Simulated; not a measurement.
# P_O (0) in a 80-atom cell of Al2O3 (R-3c)

How does the lattice of Al2O3 (R-3c) respond to P_O at charge 0, and which states lie at the filling edge? The model is a cell of 80 host atoms with 1 O taken out and 1 P put in.

Calculated with an electronic-structure code; plane-wave PAW DFT, PBEsol; relaxation and single points of a defect supercell.

### 1. The starting structure

The cell holds 80 atoms: 32 Al, 47 O and 1 P. Cell: a = 10.278 Å, b = 10.278 Å, c = 10.278 Å, α = 55.3°, β = 55.3°, γ = 55.3°. It derives from Al2O3 (space group R-3c). Nearest the centre at fractional (0.625, 0.278, 0.472): P49 at 0.00 Å, Al2 at 1.86 Å, Al41 at 1.86 Å, Al53 at 1.97 Å, Al54 at 1.97 Å, O16 at 2.53 Å, O80 at 2.53 Å, O58 at 2.62 Å.

The host's dielectric constants go in as inputs: (3.29, 3.29, 3.26) for the electrons alone, (9.66, 9.66, 11.75) with the ions, from a response run on this crystal (DFPT, PBEsol) at that run's own cell.

The cell's shortest repeat is 9.5 Å.

The run is spin-polarised, with the moment locked to 1 μB.

### 2. Relaxing the atoms, PBEsol

Each atom starts 0.05 Å or so off its site in a random direction: a symmetric start keeps its symmetry, and would miss off-centre moves and Jahn–Teller distortions. Forces are taken at one point at (¼, ¼, ¼). The electron count is odd, so at least one spin is unpaired; this run locks the moment at 1 μB.

q0_M1.relax/input.yaml reads:

```yaml
crystal:
  lattice:
    - [4.77330533, 2.75586912, 8.67524507]
    - [-4.77330533, 2.75586912, 8.67524507]
    - [0.0, -5.51173823, 8.67524507]
  atoms:
    - { symbol: Al, position: [0.3239766, 0.3239766, 0.3239766] }
    - { symbol: Al, position: [0.4260234, 0.4260234, 0.4260234] }
    - { symbol: Al, position: [0.0739766, 0.0739766, 0.0739766] }
    - { symbol: Al, position: [0.1760234, 0.1760234, 0.1760234] }
    - { symbol: O, position: [0.22208415, 0.02791585, 0.375] }
    - { symbol: O, position: [0.47208415, 0.125, 0.27791585] }
    - { symbol: O, position: [0.02791585, 0.375, 0.22208415] }
    - { symbol: O, position: [0.375, 0.22208415, 0.02791585] }
    - { symbol: O, position: [0.125, 0.27791585, 0.47208415] }
    - { symbol: O, position: [0.27791585, 0.47208415, 0.125] }
    - { symbol: Al, position: [0.3239766, 0.3239766, 0.8239766] }
    - { symbol: Al, position: [0.4260234, 0.4260234, 0.9260234] }
    - { symbol: Al, position: [0.0739766, 0.0739766, 0.5739766] }
    - { symbol: Al, position: [0.1760234, 0.1760234, 0.6760234] }
    - { symbol: O, position: [0.22208415, 0.02791585, 0.875] }
    - { symbol: O, position: [0.47208415, 0.125, 0.77791585] }
    - { symbol: O, position: [0.02791585, 0.375, 0.72208415] }
    - { symbol: O, position: [0.375, 0.22208415, 0.52791585] }
    - { symbol: O, position: [0.125, 0.27791585, 0.97208415] }
    - { symbol: O, position: [0.27791585, 0.47208415, 0.625] }
    - { symbol: Al, position: [0.3239766, 0.8239766, 0.3239766] }
    - { symbol: Al, position: [0.4260234, 0.9260234, 0.4260234] }
    - { symbol: Al, position: [0.0739766, 0.5739766, 0.0739766] }
    - { symbol: Al, position: [0.1760234, 0.6760234, 0.1760234] }
    - { symbol: O, position: [0.22208415, 0.52791585, 0.375] }
    - { symbol: O, position: [0.47208415, 0.625, 0.27791585] }
    - { symbol: O, position: [0.02791585, 0.875, 0.22208415] }
    - { symbol: O, position: [0.375, 0.72208415, 0.02791585] }
    - { symbol: O, position: [0.125, 0.77791585, 0.47208415] }
    - { symbol: O, position: [0.27791585, 0.97208415, 0.125] }
    - { symbol: Al, position: [0.3239766, 0.8239766, 0.8239766] }
    - { symbol: Al, position: [0.4260234, 0.9260234, 0.9260234] }
    - { symbol: Al, position: [0.0739766, 0.5739766, 0.5739766] }
    - { symbol: Al, position: [0.1760234, 0.6760234, 0.6760234] }
    - { symbol: O, position: [0.22208415, 0.52791585, 0.875] }
    - { symbol: O, position: [0.47208415, 0.625, 0.77791585] }
    - { symbol: O, position: [0.02791585, 0.875, 0.72208415] }
    - { symbol: O, position: [0.375, 0.72208415, 0.52791585] }
    - { symbol: O, position: [0.125, 0.77791585, 0.97208415] }
    - { symbol: O, position: [0.27791585, 0.97208415, 0.625] }
    - { symbol: Al, position: [0.8239766, 0.3239766, 0.3239766] }
    - { symbol: Al, position: [0.9260234, 0.4260234, 0.4260234] }
    - { symbol: Al, position: [0.5739766, 0.0739766, 0.0739766] }
    - { symbol: Al, position: [0.6760234, 0.1760234, 0.1760234] }
    - { symbol: O, position: [0.72208415, 0.02791585, 0.375] }
    - { symbol: O, position: [0.97208415, 0.125, 0.27791585] }
    - { symbol: O, position: [0.52791585, 0.375, 0.22208415] }
    - { symbol: O, position: [0.875, 0.22208415, 0.02791585] }
    - { symbol: P, position: [0.625, 0.27791585, 0.47208415] }
    - { symbol: O, position: [0.77791585, 0.47208415, 0.125] }
    - { symbol: Al, position: [0.8239766, 0.3239766, 0.8239766] }
    - { symbol: Al, position: [0.9260234, 0.4260234, 0.9260234] }
    - { symbol: Al, position: [0.5739766, 0.0739766, 0.5739766] }
    - { symbol: Al, position: [0.6760234, 0.1760234, 0.6760234] }
    - { symbol: O, position: [0.72208415, 0.02791585, 0.875] }
    - { symbol: O, position: [0.97208415, 0.125, 0.77791585] }
    - { symbol: O, position: [0.52791585, 0.375, 0.72208415] }
    - { symbol: O, position: [0.875, 0.22208415, 0.52791585] }
    - { symbol: O, position: [0.625, 0.27791585, 0.97208415] }
    - { symbol: O, position: [0.77791585, 0.47208415, 0.625] }
    - { symbol: Al, position: [0.8239766, 0.8239766, 0.3239766] }
    - { symbol: Al, position: [0.9260234, 0.9260234, 0.4260234] }
    - { symbol: Al, position: [0.5739766, 0.5739766, 0.0739766] }
    - { symbol: Al, position: [0.6760234, 0.6760234, 0.1760234] }
    - { symbol: O, position: [0.72208415, 0.52791585, 0.375] }
    - { symbol: O, position: [0.97208415, 0.625, 0.27791585] }
    - { symbol: O, position: [0.52791585, 0.875, 0.22208415] }
    - { symbol: O, position: [0.875, 0.72208415, 0.02791585] }
    - { symbol: O, position: [0.625, 0.77791585, 0.47208415] }
    - { symbol: O, position: [0.77791585, 0.97208415, 0.125] }
    - { symbol: Al, position: [0.8239766, 0.8239766, 0.8239766] }
    - { symbol: Al, position: [0.9260234, 0.9260234, 0.9260234] }
    - { symbol: Al, position: [0.5739766, 0.5739766, 0.5739766] }
    - { symbol: Al, position: [0.6760234, 0.6760234, 0.6760234] }
    - { symbol: O, position: [0.72208415, 0.52791585, 0.875] }
    - { symbol: O, position: [0.97208415, 0.625, 0.77791585] }
    - { symbol: O, position: [0.52791585, 0.875, 0.72208415] }
    - { symbol: O, position: [0.875, 0.72208415, 0.52791585] }
    - { symbol: O, position: [0.625, 0.77791585, 0.97208415] }
    - { symbol: O, position: [0.77791585, 0.97208415, 0.625] }
  host:
    repeats: [2, 2, 2]
    atoms:
      - { symbol: Al, position: [0.6479532, 0.6479532, 0.6479532] }
      - { symbol: Al, position: [0.8520468, 0.8520468, 0.8520468] }
      # ... 8 more atoms of the perfect host
basis:
  ecutwfc: 420
  xc_grid: 2
hamiltonian:
  xc: pbesol
  pseudopotentials: { kind: paw, paw: { folder: soft_1 }, xc_functional: pbe }
kpoints:
  mp_grid: { grid: [1, 1, 1], shift: [0.25, 0.25, 0.25] }
magnetization:
  spin_polarized: true
  initial_magnetization: 1
  spin_locking: { lock_magnetization: hard }
scf:
  occupations: { method: fixed }
  max_iter: 100
output:
  forces: true
  charged_corrections:
    epsilon: [3.29, 3.29, 3.26]
    static_epsilon: [9.66, 9.66, 11.75]
    defect_position: [0.625, 0.277916, 0.472084]
relax:
  f_tol: 0.02
  max_steps: 80
  random_displacement: { amplitude: 0.05, seed: 4404 }
checkpoint:
  write: "../q0_M1.relax.run"
  compress: false
  write_wavefunctions: true
  write_every: 100000
```

Command:

```console
dft run input.yaml --threads 4 --pin off --max-ram 7536MiB --backend cpu --events-out ev --progress --plain --runs-dir out
```

Numbers of over 12 decimals in the logs are rounded to 6 here.

The log of the run:

```text
[... repeated set-up lines and file paths are left out, and long positions are rounded to six places ...]
Engine: dft, aarch64-unknown-linux-gnu
Pseudopotentials: kind: paw
Pseudopotential: Al, paw, valence charge 3, recommended cutoff 420 eV (normal), soft_1/Al.paw
Pseudopotential: O, paw, valence charge 6, recommended cutoff 420 eV (normal), soft_1/O.paw
Pseudopotential: P, paw, valence charge 5, recommended cutoff 420 eV (normal), soft_1/P.paw
Functional definition: PBEsol
  exchange = pbesol_x
  correlation = pbesol_c
Crystal: 80 atoms, lattice volume = 684.717 Å³
Basis set: ecut = 420 eV, 13355 PW (Γ), exchange–correlation on 144×144×144 points (8 copies of the dense FFT grid, shifted against one another)
Bands: 272, of which v1, the nominal top of the filled ones, is band 192 counted from 1 (191 counted from 0)
Symmetry: 1 space group operations
k-points: 1
Non-local potential: Al, projectors of the file, l = 0: 2, l = 1: 2, l = 2: 1
Non-local potential: O, projectors of the file, l = 0: 2, l = 1: 2, l = 2: 1
Non-local potential: P, projectors of the file, l = 0: 2, l = 1: 2, l = 2: 1
PAW form: soft (Blöchl's): semilocal exchange-correlation on the pseudo side does not see the compensation charge
PAW frozen core: Al, regenerated for the run's functional, and the local potential with it (the file was generated under x = pbe(κ = 0.804, μ = 0.219515), c = pbe(β = 0.066725))
PAW frozen core: O, regenerated for the run's functional, and the local potential with it (the file was generated under x = pbe(κ = 0.804, μ = 0.219515), c = pbe(β = 0.066725))
PAW frozen core: P, regenerated for the run's functional, and the local potential with it (the file was generated under x = pbe(κ = 0.804, μ = 0.219515), c = pbe(β = 0.066725))
PAW one-centre angular grid: Al, 110 points (default); XC on 64 Gauss nodes
PAW one-centre angular grid: O, 110 points (default); XC on 64 Gauss nodes
PAW one-centre angular grid: P, 110 points (default); XC on 64 Gauss nodes
Initial density: superposition of atomic densities (chi_scale 0.1, normalization cell, long waves kept (reshape's long-wave potential 0.43 eV rms))
Starting moments: Σ|m| = 1 μB on 80 of 80 sites
Initial wavefunctions: pseudopotential atomic-orbital guess
Functional: x = pbesol(κ = 0.804, μ = 0.123457), c = pbesol(β = 0.046)
SCF iter   1: F=—  HF=-44024.518725 eV  |F-HF|=—  |Δ(HF+E_count)|=         —  Δρ=5.76e-2 (↑5.76e-2 ↓5.75e-2)  dr2=9.97e1  dr2_m=2.36e-1  M=1.000 μB ∫|m|=1.010 μB  β_m=0.30  ethr=3.10e-3  ⟨swp⟩=6.0  Hψ=1700  notcnv=0  defer=154
preconditioner: auto → Resta (q_TF=auto, 2.477 Å⁻¹)  ε∞=3.4  [insulator: Δε(μ)=0.030 eV  Ē_g=17.982 eV  n_scr=174 (ndim 8)  ℏωp=27.8 eV  f_vac=0.000  ε∞_Penn≈3.4]
spin=Collinear: Resta preconditioning applied to the charge; magnetization (m = ρ↑ − ρ↓) channel mixes plain (no charge-response kernel on spin).
SCF iter   2: F=—  HF=-44003.975683 eV  |F-HF|=—  |Δ(HF+E_count)|=    2.05e1  Δρ=2.98e-2 (↑2.98e-2 ↓2.98e-2)  dr2=2.75e1  dr2_m=9.14e-2  M=1.000 μB ∫|m|=1.034 μB  β_m=0.44  ethr=3.10e-3  ⟨swp⟩=2.5  Hψ=926  notcnv=0  defer=154
SCF iter   3: F=—  HF=-43996.507454 eV  |F-HF|=—  |Δ(HF+E_count)|=    7.47e0  Δρ=1.36e-2 (↑1.35e-2 ↓1.36e-2)  dr2=3.17e0  dr2_m=2.63e-2  M=1.000 μB ∫|m|=1.052 μB  β_m=0.51  ethr=3.10e-3  ⟨swp⟩=3.0  Hψ=877  notcnv=0  defer=155
SCF iter   4: F=—  HF=-43995.892276 eV  |F-HF|=—  |Δ(HF+E_count)|=   6.15e-1  Δρ=5.58e-3 (↑5.44e-3 ↓5.58e-3)  dr2=5.08e-1  dr2_m=8.71e-3  M=1.000 μB ∫|m|=1.069 μB  β_m=0.57  ethr=8.27e-4  ⟨swp⟩=2.5  Hψ=740  notcnv=0  defer=157
SCF iter   5: F=—  HF=-43995.848422 eV  |F-HF|=—  |Δ(HF+E_count)|=   4.39e-2  Δρ=1.30e-3 (↑1.21e-3 ↓1.30e-3)  dr2=3.12e-2  dr2_m=7.51e-4  M=1.000 μB ∫|m|=1.075 μB  β_m=0.68  ethr=1.33e-4  ⟨swp⟩=2.0  Hψ=694  notcnv=0  defer=157
SCF iter   6: F=—  HF=-43995.851268 eV  |F-HF|=—  |Δ(HF+E_count)|=   2.85e-3  Δρ=5.35e-4 (↑4.35e-4 ↓5.35e-4)  dr2=4.81e-3  dr2_m=1.21e-4  M=1.000 μB ∫|m|=1.075 μB  β_m=0.65  ethr=8.14e-6  ⟨swp⟩=2.5  Hψ=856  notcnv=0  defer=157
SCF iter   7: F=—  HF=-43995.851781 eV  |F-HF|=—  |Δ(HF+E_count)|=   5.13e-4  Δρ=1.56e-4 (↑1.53e-4 ↓1.56e-4)  dr2=4.79e-4  dr2_m=1.68e-5  M=1.000 μB ∫|m|=1.075 μB  β_m=0.72  ethr=1.26e-6  ⟨swp⟩=2.5  Hψ=698  notcnv=0  defer=157
SCF iter   8: F=—  HF=-43995.852003 eV  |F-HF|=—  |Δ(HF+E_count)|=   2.22e-4  Δρ=5.52e-5 (↑4.75e-5 ↓5.52e-5)  dr2=6.18e-5  dr2_m=2.11e-6  M=1.000 μB ∫|m|=1.074 μB  β_m=0.77  ethr=1.25e-7  ⟨swp⟩=2.0  Hψ=737  notcnv=0  defer=157
SCF iter   9: F=—  HF=-43995.852025 eV  |F-HF|=—  |Δ(HF+E_count)|=   2.12e-5  Δρ=2.85e-5 (↑2.52e-5 ↓2.85e-5)  dr2=1.49e-5  dr2_m=2.86e-7  M=1.000 μB ∫|m|=1.074 μB  β_m=0.69  ethr=2.61e-9  ⟨swp⟩=4.0  Hψ=1522  notcnv=0
SCF iter  10: F=-43995.852023 eV  HF=-43995.852023 eV  |F-HF|=2.80e-8  |Δ(HF+E_count)|=   1.38e-6  Δρ=5.85e-6 (↑5.53e-6 ↓5.85e-6)  dr2=5.10e-7  dr2_m=3.96e-8  M=1.000 μB ∫|m|=1.074 μB  ethr=2.61e-9  ⟨swp⟩=4.0  Hψ=1233  notcnv=0
SCF 1 converged in 10 iterations: F = -43995.852023 eV  dr2 = 5.10e-7
  greatest PAW one-centre occupation: 0.859 electrons in one spin orbital (limit 2), on the O atom at site 56 (counted from 0), in its partial waves of l = 0
relax step   1: F+E_penalty+E_count = -43995.85202316 eV  Δ(F+E_penalty+E_count) = +0.000e0 eV  max|allowed force component| = 1.016e1 eV/Å  Δτ_max = 0.0000 Å  (10 SCF iters, dr2 threshold 1.00e-5 eV, accepted)
[... the SCF cycles and remarks between the steps are left out from here to the last step ...]
relax step   2: F+E_penalty+E_count = -44000.44848960 eV  Δ(F+E_penalty+E_count) = -4.596e0 eV  max|allowed force component| = 2.940e0 eV/Å  Δτ_max = 0.1979 Å  (6 SCF iters, dr2 threshold 1.00e-4 eV, accepted)
relax step   3: F+E_penalty+E_count = -44001.88108784 eV  Δ(F+E_penalty+E_count) = -1.433e0 eV  max|allowed force component| = 3.022e-1 eV/Å  Δτ_max = 0.1359 Å  (6 SCF iters, dr2 threshold 1.00e-4 eV, accepted)
relax step   4: F+E_penalty+E_count = -44001.91676573 eV  Δ(F+E_penalty+E_count) = -3.568e-2 eV  max|allowed force component| = 1.264e-1 eV/Å  Δτ_max = 0.0345 Å  (6 SCF iters, dr2 threshold 5.71e-6 eV, accepted)
relax step   5: F+E_penalty+E_count = -44001.92044182 eV  Δ(F+E_penalty+E_count) = -3.676e-3 eV  max|allowed force component| = 2.595e-2 eV/Å  Δτ_max = 0.0101 Å  (5 SCF iters, dr2 threshold 9.98e-7 eV, accepted)
SCF iter   1: F=—  HF=-44001.920101 eV  |F-HF|=—  |Δ(HF+E_count)|=         —  Δρ=5.50e-5 (↑4.70e-5 ↓5.50e-5)  dr2=6.42e-5  dr2_m=2.24e-6  M=1.000 μB ∫|m|=1.079 μB  β_m=0.30  ethr=2.02e-7  ⟨swp⟩=4.0  Hψ=1041  notcnv=0  defer=157
SCF iter   2: F=—  HF=-44001.920547 eV  |F-HF|=—  |Δ(HF+E_count)|=   4.46e-4  Δρ=3.74e-5 (↑3.26e-5 ↓3.74e-5)  dr2=2.95e-5  dr2_m=1.13e-6  M=1.000 μB ∫|m|=1.079 μB  β_m=0.60  ethr=1.68e-8  ⟨swp⟩=1.5  Hψ=561  notcnv=0  defer=149
SCF iter   3: F=—  HF=-44001.920539 eV  |F-HF|=—  |Δ(HF+E_count)|=   7.44e-6  Δρ=8.72e-6 (↑7.12e-6 ↓8.72e-6)  dr2=1.19e-6  dr2_m=4.74e-8  M=1.000 μB ∫|m|=1.079 μB  β_m=0.59  ethr=7.70e-9  ⟨swp⟩=2.0  Hψ=684  notcnv=0  defer=149
SCF iter   4: F=—  HF=-44001.920539 eV  |F-HF|=—  |Δ(HF+E_count)|=   1.59e-7  Δρ=2.88e-6 (↑2.64e-6 ↓2.88e-6)  dr2=1.27e-7  dr2_m=7.06e-9  M=1.000 μB ∫|m|=1.079 μB  β_m=0.75  ethr=3.11e-10  ⟨swp⟩=2.5  Hψ=709  notcnv=0  defer=149
iter 5 did not close the SCF: its close was put off for a magnetic moment that had not settled (scf_convergence_deferred on its scf_iter line)
SCF iter   5: F=-44001.920539 eV  HF=-44001.920539 eV  |F-HF|=6.74e-9  |Δ(HF+E_count)|=  2.18e-10  Δρ=8.28e-7 (↑6.46e-7 ↓8.28e-7)  dr2=1.11e-8  dr2_m=5.06e-10  M=1.000 μB ∫|m|=1.079 μB  β_m=0.74  ethr=2.61e-11  ⟨swp⟩=3.5  Hψ=1425  notcnv=0
SCF iter   6: F=-44001.920539 eV  HF=-44001.920539 eV  |F-HF|=7.42e-10  |Δ(HF+E_count)|=  9.53e-10  Δρ=3.07e-7 (↑3.00e-7 ↓3.07e-7)  dr2=1.57e-9  dr2_m=5.71e-11  M=1.000 μB ∫|m|=1.079 μB  ethr=2.90e-12  ⟨swp⟩=1.0  Hψ=1305  notcnv=0
SCF 6 converged in 6 iterations: F = -44001.920539 eV  dr2 = 1.57e-9
relax step   6: F+E_penalty+E_count = -44001.92053915 eV  Δ(F+E_penalty+E_count) = -9.733e-5 eV  max|allowed force component| = 6.631e-3 eV/Å  Δτ_max = 0.0015 Å  (6 SCF iters, accepted)
NSCF: frozen V_eff on 1 k-points
the band table was solved once a step of the walk had ended and its energy, with any forces and stress, was formed, with the checks that follow a solve (2838 applications of the Hamiltonian). They found nothing against the state; [...]
SCF converged after 6 iterations
Stability checked in part: among states of this total moment the steps that led to this state did not find it unstable. No probe was made; neither looks for a lower state of another moment (fixed_total_moment; see scf.lower_state_search)
Magnetization: 1.0000 μB (192.0000 up, 191.0000 down)
Absolute magnetization: 1.0820 μB (∫|ρ↑−ρ↓|, with the PAW one-centre terms)
Spin contamination: 0.0026 ħ² per cell (⟨S²⟩ above its minimum at these occupations)
Per-site moments (μB) at R_I (Å): [(5.290557583987222e-5, 0.756583), (-0.000895049, 0.736212), (-9.396243489619663e-6, 0.765242), [... 77 left out ...]
Free energy (F): -44001.920539 eV
Harris-Foulkes:  -44001.920539 eV  (|F-HF|=7.42e-10)
Internal energy: -44001.920539 eV  (E = F + TS)
E sigma→0 (E₀):  -44001.920539 eV
Fermi energy:    9.883589 (↑ 9.883589, ↓ 9.771425) eV
--- Per-component energies (eV) ---
  E_band       = 525.158404
  E_kinetic    = 9017.922408
  E_local      = -15497.810956  (includes V_loc(G=0)·N_el)
  E_nonlocal   = 2816.600248
  E_hartree    = 5888.865852
  E_xc         = -4689.605961
  E_vxc        = -5394.865721  (∫ρ·V_xc dr)
  E_paw        = -22569.415988  (= ΣΔE_a)
  E_vpaw       = -2194.457081  (= ΣTr[D̂ρ^β])
  E_aug_tail   = 0.037269  (compensation charges beyond the density's cutoff)
  E_ewald      = -18970.830488
  E_core_change = 2.317078  (= ΣΔE_core)
  E_smearing   = -0.000000  (= −TS)
  E_closure    = 0.000000  (closes the sum)
  Σ components = -44001.920539   (vs F -44001.920539, Δ=0.00e0)
--- Forces (eV/Å), atoms counted from 1 ---
  atom   1  Al    -0.00032707     0.00084706     0.00014229
  atom   2  Al     0.00062940    -0.00044592     0.00009589
  [... 13 atoms left out ...]
  atom  16  O      0.00106070    -0.00242465    -0.00133053
  [... 1 atom left out ...]
  atom  18  O      0.00039398     0.00055454     0.00020213
  [... 22 atoms left out ...]
  atom  41  Al     0.00129747     0.00050587    -0.00244224
  [... 3 atoms left out ...]
  atom  45  O     -0.00139549    -0.00027677     0.00015352
  [... 3 atoms left out ...]
  atom  49  P     -0.00257941     0.00663069    -0.00031155
  [... 3 atoms left out ...]
  atom  53  Al     0.00066810    -0.00031075    -0.00067236
  atom  54  Al    -0.00135876     0.00050617     0.00130497
  [... 3 atoms left out ...]
  atom  58  O     -0.00053708     0.00125906    -0.00010656
  [... 21 atoms left out ...]
  atom  80  O      0.00041591    -0.00012563     0.00042904
  max |Σ_I F_I| component: 7.75e-6 eV/Å
--- Band table (eV) ---
  k-point 0 ↑: bands = ["-11.4638", "-10.9515", "-10.5695", "-10.5259", [... 264 left out ...] "20.5904", "20.6276", "20.7316", "20.7691"]
  k-point 0 ↓: bands = ["-11.4582", "-10.9460", "-10.5656", "-10.5234", [... 264 left out ...] "20.6043", "20.6392", "20.7408", "20.7832"]
--- Relaxed structure (6 steps of the walk, 6 accepted, 0 SCFs on fresh bases) ---
  F+E_penalty+E_count = -44001.92053915 eV   max|allowed force component| = 6.631e-3 eV/Å
  atoms:
    - { symbol: Al, position: [0.321742, 0.320501, 0.323851] }
    - { symbol: Al, position: [0.390000, 0.455980, 0.417972] }
    [... 13 atoms left out ...]
    - { symbol: O, position: [0.466742, 0.117536, 0.788403] }
    [... 1 atom left out ...]
    - { symbol: O, position: [0.363773, 0.221533, 0.529389] }
    [... 22 atoms left out ...]
    - { symbol: Al, position: [0.858938, 0.332632, 0.294706] }
    [... 3 atoms left out ...]
    - { symbol: O, position: [0.717895, 0.029223, 0.379348] }
    [... 3 atoms left out ...]
    - { symbol: P, position: [0.624465, 0.297372, 0.453220] }
    [... 3 atoms left out ...]
    - { symbol: Al, position: [0.558162, 0.067632, 0.588105] }
    - { symbol: Al, position: [0.690799, 0.162448, 0.682973] }
    [... 3 atoms left out ...]
    - { symbol: O, position: [0.885177, 0.221210, 0.529064] }
    [... 21 atoms left out ...]
    - { symbol: O, position: [0.782239, 0.962169, 0.633074] }
```

Wall time 3 min (4 threads of Arm Neoverse N1, shared host); peak memory 2.3 GiB; 12 min of CPU time.

Step by step:

```csv
step,energy less that of the first step (eV),largest force component (eV/Å)
1,0.0000,10.1566
2,-4.5965,2.9399
3,-6.0291,0.3022
4,-6.0647,0.1264
5,-6.0684,0.0259
6,-6.0685,0.0066
```

The atoms that moved most (Å, from the sites as typed, ahead of the random displacement, the mean shift of all atoms taken out):

```csv
atom,dx,dy,dz,length
Al2,-0.310,0.027,-0.123,0.334
Al41,0.131,0.281,0.124,0.334
P49,-0.090,0.156,0.000,0.180
Al54,0.141,-0.035,0.070,0.161
Al53,-0.040,-0.139,-0.070,0.161
O7,0.090,0.074,0.058,0.130
O25,-0.109,-0.041,-0.058,0.130
O26,-0.098,0.065,-0.043,0.125
```

The largest force component ends at 0.0066 eV/Å, within the tolerance of 0.02 eV/Å. The energy fell by 6.07 eV, counted from the randomly displaced start.

Neighbours of P49 at the end:

```csv
atom,distance (Å)
Al2,2.109
Al41,2.109
Al53,2.235
Al54,2.235
O47,2.727
O65,2.728
O57,2.763
O45,2.763
O18,2.774
O58,2.774
O16,2.780
O80,2.780
```

(Continued in part 2 of 2.)

[Logs are printed without paths, hosts, clocks, repeated set-up lines and the standing remarks that a program may print on its own settings, such as how far it seeks lower states.]

[Hosts, paths, dates, database ids (printed as entryN), source tags and the programs' standing remarks are cut or masked in the printed files.]

[A defect's name tells the site on which it was built; relaxed atoms can leave that site.]

[For some hosts the program warned that the k-mesh of the response run may be too coarse for force constants and the static dielectric constant; such warnings are not shown here.]
